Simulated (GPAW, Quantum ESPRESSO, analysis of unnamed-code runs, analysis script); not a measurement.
# Calculated records

### V_H in AlH3 (R-3c): levels and formation energies (GPAW)

The cell holds 63 atoms: 16 Al and 47 H. Cell: a = 9.315 Å, b = 9.315 Å, c = 9.315 Å, α = 55.6°, β = 55.6°, γ = 55.6°. It derives from AlH3 (space group R-3c). Nearest the centre at fractional (0.375, 0.548, 0.702): Al25 at 1.69 Å, Al57 at 1.69 Å, H30 at 2.36 Å, H13 at 2.36 Å, H28 at 2.40 Å, H23 at 2.40 Å, H31 at 2.43 Å, H42 at 2.43 Å.

* method: GPAW plane-wave PAW DFT, PBEsol; relaxation of all atoms of a defect supercell (and 4 further levels or steps)
* program: GPAW 26.7.0 and analysis script
* settings of one run: k points one point (1/4, 1/4, 1/4), mode pw, nbands 56, convergence density: 1e-05, forces: 0.001, cutoff 550 eV, ecut scale 550, twin task dl-517d2f6481b9b57d, cell from relaxed with Quantum ESPRESSO at this level in an earlier run
* cost: 6 runs, 7.9 min in all on 8 MPI ranks of Arm Neoverse V2, shared host (the runs of this entry)
* notes: Of the steps between neighbouring charges, (+1/0) (2.39 eV) lies outside the gap. Where such a step puts a carrier into a host band, it costs more at these k-points than at the band edge (no band-filling term is applied), and its value means little; where the carrier stays bound, the too small gap or a large relaxation puts the step outside. Limits: periodic copies of the defect are only 8.7 Å apart; PBEsol makes the gap too small and tends to spread out bound carriers; force components of up to 0.12 eV/Å remain in a run at the final settings.
* gap of the host: 2.35 eV
* formation energy at charge plus 1, Fermi level at the valence top, the exchanged atoms from their elements: -1.04 eV

With GPAW, V_H has (+1/−1) at 2.32 eV from the valence top, in doubt (see the remarks), in a gap of 2.35 eV (charges −1 to +1 were run). The largest correction, 0.149 eV at charge −1, is 0.206 eV from the point charge and -0.057 eV from the shift.

[Hosts, paths, dates, database ids (printed as entryN), source tags and the programs' standing remarks are cut or masked in the printed files.]

[This study's Quantum ESPRESSO runs used version 7.5.]
